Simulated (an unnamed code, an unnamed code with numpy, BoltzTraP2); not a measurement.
# RbLuS2: polar coupling, polarons and model mobilities

Aim: how strongly do carriers in RbLuS2 couple to the lattice, and what mobility can be expected?

Calculated with the unnamed code; DFT PBEsol, scalar-relativistic, plane waves, PAW.

Report form: the programs' logs are mostly left out.

**1. The starting structure**

Symmetry: R-3m, No. 166, trigonal system. Conventional cell: a = 3.991 Å, b = 3.991 Å, c = 22.838 Å, α = 90.00°, β = 90.00°, γ = 120.00°. Rb has 6 S at 3.29 Å nearest. Nearest to Lu lie 6 S at 2.72 Å. Nearest to S lie 3 Lu at 2.72 Å and 3 Rb at 3.29 Å. Farther neighbours and most contacts between anions are not listed.

**2. The cell as tabulated**

The cell keeps its given size, so that the results do not carry the functional's error in volume. The ions relax in it.

File input.yaml:

```yaml
crystal:
  lattice:
    - [1.9955, 1.152102, 7.612667]
    - [-1.9955, 1.152102, 7.612667]
    - [0.0, -2.304205, 7.612667]
  atoms:
    - { symbol: Rb, position: [1.0, 0.0, 0.0] }
    - { symbol: Lu, position: [0.5, 0.5, 0.5] }
    - { symbol: S, position: [0.2303, 0.2303, 0.2303] }
    - { symbol: S, position: [0.7697, 0.7697, 0.7697] }
kpoints:
  mp_grid: { grid: [9, 9, 9] }
hamiltonian:
  xc: pbesol
scf:
  occupations: { method: gaussian, width: 0.02 }
output:
  forces: true
  stress: true
  eigenvalues: true
  populations: true
relax:
  adjacent_minimum: "off"
  f_tol: 0.001
  max_steps: 60
```

Started as:

```bash
dft run input.yaml --threads 2 --pin off --max-ram 5120MiB --backend cpu --events-out ev --progress --plain --runs-dir out
```

It took 31 s on 2 threads of Intel Xeon Platinum 8259CL at 2.50GHz (Skylake/Cascade Lake), shared host; peak memory 0.6 GiB.

Relaxation path:

| step | energy less that of the first step (eV) | largest force component (eV/Å) |
| --- | --- | --- |
| 1 | 0.0000 | 0.1990 |
| 2 | 0.0005 | 0.2096 |
| 3 | -0.0047 | 0.0014 |
| 4 | -0.0047 | 0.0014 |
| 5 | -0.0047 | 0.0000 |

Relaxation step 2 was tried and not accepted.

The run keeps the 12 symmetry operations that it works with, so distortions that break them were not tested.

The atoms that moved most (Å):

| atom | dx | dy | dz | length |
| --- | --- | --- | --- | --- |
| S4 | 0.000 | 0.000 | 0.023 | 0.023 |
| S3 | 0.000 | 0.000 | -0.023 | 0.023 |

This step gave:

```
free energy                         : -19605.6657 eV
pressure                            : -1.717 GPa
energy per atom                     : -4901.4164 eV
volume per atom                     : 26.25 Å³
VBM k                               : 0, 0, 0
CBM k                               : 0.1111, -0.4444, -0.4444
gap on the ground-state mesh        : 2.228 eV
direct gap on the ground-state mesh : 2.960 eV
```

From the first step to the last the energy fell by 0.005 eV, and the largest move was 0.023 Å (S4 and 1 other atom alike).

**3. Curvature at the band edges**

Central differences along 13 directions give the curvature at each extremum. Two step lengths are used, which the caption names.

File input.yaml:

```yaml
crystal:
  lattice:
    - [1.9954998884, 1.1521022311, 7.6126670252]
    - [-1.9954998884, 1.1521022311, 7.6126670252]
    - [0.0, -2.3042049622, 7.6126669496]
  atoms:
    - { symbol: Rb, position: [1.0, 0.0, 0.0] }
    - { symbol: Lu, position: [0.5, 0.5, 0.5] }
    - { symbol: S, position: [0.2292711957, 0.2292711957, 0.2292711957] }
    - { symbol: S, position: [0.7707288043, 0.7707288043, 0.7707288043] }
kpoints:
  mp_grid: { grid: [9, 9, 9] }
hamiltonian:
  xc: pbesol
scf:
  occupations: { method: gaussian, width: 0.01 }
  n_extra_bands: 10
output:
  eigenvalues: true
  eigenstates:
    kpoints:
      - [0.0, -0.5, -0.5]
      - [0.002540749, -0.502540749, -0.5]
      - [0.001466902, -0.498533098, -0.502933805]
      - [0.009692749, -0.490307251, -0.490307251]
      - [0.002833838, -0.500759325, -0.502074513]
      - [0.000759325, -0.502833838, -0.497925487]
      - [0.008650389, -0.494942773, -0.493146192]
      - [-0.005057227, -0.508650389, -0.506853808]
      [... 151 more points cut here ...]
checkpoint:
  read: start.run
  write: ck
  compress: false
  write_wavefunctions: false
  write_every: 100000
```

The job ended after 16 s (2 threads; peak memory 0.58 GiB).

Numbers from this step:

```
free energy                     : -19605.6658 eV
gap                             : 2.197 eV
least direct gap at the extrema : 2.989 eV
```

Principal masses from central differences at 0.008 and 0.03 1/Å; none where several bands meet, where no mass tensor could be fitted or where the gap at the point is too small for a parabola. Band extrema:

| band | point | k1 | k2 | k3 | valleys in the zone | degeneracy | E - E_VBM (eV) | direct gap there (eV) | m1 (m_e) | m2 (m_e) | m3 (m_e) | DOS mass of one valley (m_e) | conductivity mass (m_e) | non-parabolicity (1/eV) |
| --- | --- | --- | --- | --- | --- | --- | --- | --- | --- | --- | --- | --- | --- | --- |
| conduction | F | 0 | -0.5 | -0.5 | 3 | 1 | 2.197 | 2.989 | 0.294 | 0.496 | 1.73 | 0.632 | 0.5 | - |
| conduction | Γ | 0 | 0 | 0 | 1 | 1 | 3.038 | 3.038 | 0.27 | 0.388 | 0.388 | 0.344 | 0.338 | - |
| valence | Γ | 0 | 0 | 0 | 1 | 2 | 0 | 3.038 | - | - | - | - | - | - |

The refined gap is 2.197 eV, 31 meV under the value on the ground-state mesh, which misses an extremum. Spin–orbit coupling is left out, and with these heavy atoms it can move the edges and change the masses.

**4. Deformation potentials**

Levels of different cells share no zero. Differences between bands need none; single edges are taken against a deep semicore band.

This step: DFT PBEsol, scalar-relativistic, plane waves, PAW (unnamed code with numpy post-processing).

Numbers from this step:

* modulus for uniform scaling (Voigt): 40.9 GPa
* conduction volume potential: 4.607 eV, from the deepest semicore band
* valence volume potential: 1.919 eV, from the deepest semicore band
* longitudinal constants: 84.9, 84.9, 79.3 GPa, along x, y and z of the run's Cartesian frame, ions relaxed
* effective acoustic potentials: 4.4, 2.43 eV, electrons and holes, as the scattering model takes them: the volume part, with a shear part where a uniaxial potential or b and d were obtained; below cubic symmetry the r.m.s. over the strain directions that were run, each counted once
* bulk modulus: 40.8 GPa
* volume deformation potential of the gap: 2.688 eV, dE_gap/dlnV
* pressure coefficient of the gap: -64.3 meV/GPa

Central differences at +-0.005; hydro per unit volume strain; mean over a degenerate set; potential at the nuclei: smooth potential under a Gaussian of 0.2 Å, mean over atoms; neither reference gives absolute potentials. Deformation, by row:

| strain | band | point | kx (Å⁻¹) | ky (Å⁻¹) | kz (Å⁻¹) | dE/d(strain), from the electrostatic potential at the nuclei (eV) | the same from the deepest semicore band (eV) | lowest branch less the mean (eV) | highest branch less the mean (eV) |
| --- | --- | --- | --- | --- | --- | --- | --- | --- | --- |
| hydro | conduction | F | 0.787 | 0.454 | -0.275 | - | 4.607 | - | - |
| hydro | valence | Γ | 0 | 0 | 0 | - | 1.919 | 0 | 0 |
| xx | conduction | F | 0.787 | 0.454 | -0.275 | - | 6.053 | - | - |
| xx | conduction | F | 0 | -0.909 | -0.275 | - | 5.095 | - | - |
| xx | valence | Γ | 0 | 0 | 0 | - | 1.86 | -2.03 | 2.03 |
| zz | conduction | F | 0.787 | 0.454 | -0.275 | - | 2.36 | - | - |
| zz | valence | Γ | 0 | 0 | 0 | - | 2.049 | 0 | 0 |

One per cent more volume, by uniform scaling, moves the gap of 2.20 eV by +27 meV.

**5. Linear response at Γ**

Polar scattering is set by the two dielectric constants and the longitudinal optical modes, which linear response at the zone centre gives.

This step: DFT PBEsol, scalar-relativistic, plane waves, PAW (unnamed code).

input.yaml, the sections that differ from step 3:

```yaml
scf:
  occupations: { method: fixed }
output:
  eigenvalues: true
phonons:
  method: dfpt
  dielectric: true
  rigid_motions: translations
# crystal, kpoints, hamiltonian: as in step 3
# checkpoint: removed
```

Run time: 10 min. Hardware: 2 threads; peak memory 2.8 GiB; 20 min of CPU time.

This step gave:

| Property | Result |
| --- | --- |
| free energy | -19605.6657 eV |
| point group | -3m |

ε∞:

```
5.43 0.00 0.00
0.00 5.43 0.00
0.00 0.00 4.30
```

ε₀ (ions relaxed, fixed cell):

```
15.00  0.00  0.00
 0.00 15.00  0.00
 0.00  0.00  8.81
```

Born charge (rows field, columns displacement) (e), principal values of the symmetric part by kind of site:

| atom | atoms with these values | low | middle | high | mean |
| --- | --- | --- | --- | --- | --- |
| Rb1 | 1 | 1.03 | 1.03 | 1.93 | 1.33 |
| Lu2 | 1 | 1.74 | 4.27 | 4.27 | 3.43 |
| S3 | 2 | -2.65 | -2.65 | -1.84 | -2.38 |

In full for Rb1:

```
1.03 0.00 0.00
0.00 1.03 0.00
0.00 0.00 1.93
```

Transverse modes. Lines of the infrared spectrum (strongest = 100):

| position (cm⁻¹) | label | IR intensity ((D/A)^2/amu), degenerate modes summed, relative |
| --- | --- | --- |
| 65 | Eu | 0.0 |
| 110 | A2u | 6.2 |
| 165 | Eu | 100 |
| 208 | Eg | 0.0 |
| 228 | A2u | 18 |
| 268 | A1g | 0.0 |

No LO-TO term; unit eigenvectors of the mass-weighted matrix. The modes at Γ (shares of kinetic energy by element, %):

| mode | frequency (cm⁻¹) | symmetry | Rb % | Lu % | S % |
| --- | --- | --- | --- | --- | --- |
| 1 | 0.0 | - | 26 | 54 | 20 |
| 2 | 0.0 | - | 26 | 54 | 20 |
| 3 | 0.0 | - | 26 | 54 | 20 |
| 4 | 65.4 | Eu | 72 | 27 | 1 |
| 5 | 65.4 | Eu | 72 | 27 | 1 |
| 6 | 109.5 | A2u | 74 | 17 | 9 |
| 7 | 165.1 | Eu | 2 | 19 | 79 |
| 8 | 165.1 | Eu | 2 | 19 | 79 |
| 9 | 208.5 | Eg | 0 | 0 | 100 |
| 10 | 208.5 | Eg | 0 | 0 | 100 |
| 11 | 228.0 | A2u | 0 | 29 | 71 |
| 12 | 268.5 | A1g | 0 | 0 | 100 |

Displacements in mode 4 (65.4 cm⁻¹), the largest set to 1:
```
Rb1  0.00  1.00  0.00
Lu2  0.00 -0.43  0.00
S3   0.00 -0.16  0.00
S4   0.00 -0.16  0.00
```

Displacements in mode 12 (268.5 cm⁻¹), the largest set to 1:
```
Rb1  0.00  0.00  0.00
Lu2  0.00  0.00  0.00
S3   0.00  0.00 -1.00
S4   0.00  0.00  1.00
```

The ions raise the dielectric constant from 5.05 to 12.9, as means over the axes. At Γ itself the modes leave out the LO-TO term; with it the longitudinal polar modes lie above their transverse partners.

**6. Models fed with these numbers**

The masses and dielectric data now enter closed formulas: Feynman's polaron for polar coupling, and, with the potentials and the stiffness, relaxation times for acoustic, polar and impurity scattering.

This step: DFT PBEsol, scalar-relativistic, plane waves, PAW (unnamed code with numpy post-processing).

Numbers from this step:

| Quantity | Value |
| --- | --- |
| electron hydrogenic level | 40.6 meV, effective-mass donor or acceptor, conductivity mass and static constant |
| electron bohr radius | 13.7 Å |
| Fröhlich estimate of the gap shift | -145.1 meV, zero-point, weak-coupling estimate |

Parabolic valleys; elastic rates added, polar scattering with in-scattering (Rode's ladder). Electrons at 300 K, model:

| n = N_ionised (cm^-3) | mobility (cm²/Vs) | \|S\| (uV/K) | conductivity (S/cm) | power factor (uW/cm K²) |
| --- | --- | --- | --- | --- |
| 1.00e15 | 42.9 | 1095 | 0.00687 | 0.00824 |
| 1.00e16 | 42.7 | 897 | 0.0685 | 0.055 |
| 1.00e17 | 41.8 | 700 | 0.671 | 0.329 |
| 1.00e18 | 38.5 | 508 | 6.17 | 1.59 |
| 1.00e19 | 33.5 | 321 | 53.8 | 5.53 |
| 1.00e20 | 31.7 | 150 | 508 | 11.5 |

Parabolic valleys; elastic rates added, polar scattering with in-scattering (Rode's ladder). Holes at 300 K, model:

| n = N_ionised (cm^-3) | mobility (cm²/Vs) | \|S\| (uV/K) | conductivity (S/cm) | power factor (uW/cm K²) |
| --- | --- | --- | --- | --- |
| 1.00e15 | 21.6 | 1122 | 0.00347 | 0.00436 |
| 1.00e16 | 21.6 | 924 | 0.0346 | 0.0295 |
| 1.00e17 | 21.3 | 727 | 0.341 | 0.18 |
| 1.00e18 | 19.9 | 534 | 3.19 | 0.908 |
| 1.00e19 | 17.3 | 347 | 27.7 | 3.33 |
| 1.00e20 | 15.9 | 172 | 254 | 7.53 |

Isotropic Froehlich model, one effective LO mode; binding, v, w, mass and radius near 0 K, while the mobility takes v and w at 300 K. Polarons, by row:

| carrier | Froehlich alpha | alpha hw (meV) | Feynman binding energy (meV) | v | w | model mass v²/w² (band masses) | radius (Å) | Hellwarth mobility at 300 K (cm²/Vs) |
| --- | --- | --- | --- | --- | --- | --- | --- | --- |
| electron | 1.96 | 63.9 | 66 | 3.19 | 2.68 | 1.42 | 24.2 | 25.6 |
| hole | 2.49 | 81.2 | 84.5 | 3.28 | 2.59 | 1.6 | 16.7 | 11.2 |

300 K, model. Table of mobility by carriers; values in cm²/Vs:

| carriers (cm^-3) | electron, mobility | hole, mobility |
| --- | --- | --- |
| 1.0e15 | 42.9 | 21.6 |
| 1.0e16 | 42.7 | 21.6 |
| 1.0e17 | 41.8 | 21.3 |
| 1.0e18 | 38.5 | 19.9 |
| 1.0e19 | 33.5 | 17.3 |
| 1.0e20 | 31.7 | 15.9 |

Models at n = N_ionised = 1e16 cm^-3; no intervalley or optical deformation scattering. Table of electron mobility by temperature; values in cm²/Vs:

| temperature (K) | Hellwarth polaron | acoustic | polar optical | impurity | total |
| --- | --- | --- | --- | --- | --- |
| 100 | 170 | 5420 | 863 | 14400 | 643 |
| 150 | 64 | 2950 | 206 | 23300 | 184 |
| 200 | 40.2 | 1920 | 95.9 | 33200 | 89.5 |
| 300 | 25.6 | 1040 | 44.9 | 54900 | 42.7 |
| 400 | 20.4 | 678 | 31.5 | 79000 | 29.9 |
| 500 | 17.7 | 485 | 25.7 | 1.0e5 | 24.2 |
| 700 | 14.7 | 293 | 20.4 | 1.6e5 | 18.7 |

Models at n = N_ionised = 1e16 cm^-3; no intervalley or optical deformation scattering. Table of hole mobility by temperature; values in cm²/Vs:

| temperature (K) | Hellwarth polaron | acoustic | polar optical | impurity | total |
| --- | --- | --- | --- | --- | --- |
| 100 | 73.2 | 5430 | 426 | 10600 | 355 |
| 150 | 27.5 | 2960 | 101 | 17400 | 95.3 |
| 200 | 17.4 | 1920 | 47.3 | 24800 | 45.6 |
| 300 | 11.2 | 1050 | 22.1 | 41300 | 21.6 |
| 400 | 9.04 | 679 | 15.5 | 59700 | 15.1 |
| 500 | 7.9 | 486 | 12.7 | 79600 | 12.3 |
| 700 | 6.66 | 293 | 10 | 1.2e5 | 9.61 |

Formulas: α = (e²/4πε₀ħ)(1/ε∞ − 1/ε₀)√(m/2ħω) with the density-of-states mass of one valley; Feynman's variational v and w at temperature (Ōsaka), with Hellwarth's mobility on the conductivity mass; acoustic rate ∝ D² kT g(E)/C; Brooks–Herring impurities; elastic rates added at each energy, and the polar term solved with its in-scattering on Rode's ladder of energies E ± ħω; hydrogenic level 13.6 eV · m/ε₀² on the conductivity mass. The relaxation-time rows were computed again from the same inputs, since a first pass had left out the in-scattering and read low.

The models took:

| Quantity | Value |
| --- | --- |
| masses from | DFT PBEsol, scalar-relativistic, plane waves, PAW  |
| coupling from | DFT PBEsol, scalar-relativistic, plane waves, PAW  |
| ε∞ | 5.051  |
| ε static | 12.94  |
| LO energy | 32.61 meV, effective (Hellwarth-Biaggio B) |
| longitudinal modulus | 83.1 GPa |
| potential reference | deepest semicore band  |
| electron DOS mass | 0.632 m_e, one valley and band |
| electron conductivity mass | 0.5 m_e |
| electron valleys or bands | 3  |
| electron deformation potential | 4.4 eV (0.5 at least) |
| hole DOS mass | 1.02 m_e, one valley and band |
| hole conductivity mass | 0.798 m_e |
| hole valleys or bands | 2  |
| hole deformation potential | 2.43 eV (0.5 at least) |

**7. Outcome**

- electron polaron: α = 1.96, binding 66 meV, Hellwarth mobility (polar modes) 25.6 cm²/Vs at 300 K
- hole polaron: α = 2.49, binding 84.5 meV, Hellwarth mobility (polar modes) 11.2 cm²/Vs at 300 K
- electron mobility, model, 300 K, 1e17 cm⁻³: 41.8 cm²/Vs
- hole mobility, model, 300 K, 1e17 cm⁻³: 21.3 cm²/Vs
- electron hydrogenic level: 40.6 meV, effective-mass donor or acceptor, conductivity mass and static constant
- electron bohr radius: 13.7 Å
- Fröhlich estimate of the gap shift: -145.1 meV, zero-point, weak-coupling estimate

The relaxation-time mobilities include in-scattering, computed again from the inputs after a first pass without it. Both carriers couple with intermediate strength, and form large polarons of raised mass. The continuum model cannot tell whether a carrier traps itself on a few atoms, as holes do in many halides and oxides. Two models stand side by side: the polaron model dresses the carrier and counts polar modes alone, while the relaxation-time model keeps the bare mass and adds acoustic and impurity scattering, so their mobilities need not agree. Hellwarth's formula also reads low where kT is well under the phonon energy, by about 3kT/2ħω. For electrons at 300 K and 1e16 cm⁻³ the polar optical scattering limits the model's mobility. For holes at 300 K and 1e16 cm⁻³ the polar optical scattering limits the model's mobility. The masses differ strongly by direction, which one averaged mobility hides. These are closed-form models on parabolic, isotropic bands, good for trends. They leave out intervalley, optical deformation and piezoelectric scattering, so where polar coupling is weak the mobilities can be several times too high, for holes up to ten times. Semilocal functionals usually give gaps that are too small, and light masses that are too light along with them. Spin–orbit coupling is left out, which can shift and split bands of the heavier elements. The cell is held at the given size, where this functional leaves a pressure of -1.7 GPa; gaps, masses and elastic constants belong to that cell.

[Launcher and loader lines and one remark on files are left out of these logs.]

[Logs are printed without paths, hosts, clocks, repeated set-up lines and the standing remarks that a program may print on its own settings, such as how far it seeks lower states.]

[Hosts, paths, dates, database ids (printed as entryN), source tags and the programs' standing remarks are cut or masked in the printed files.]
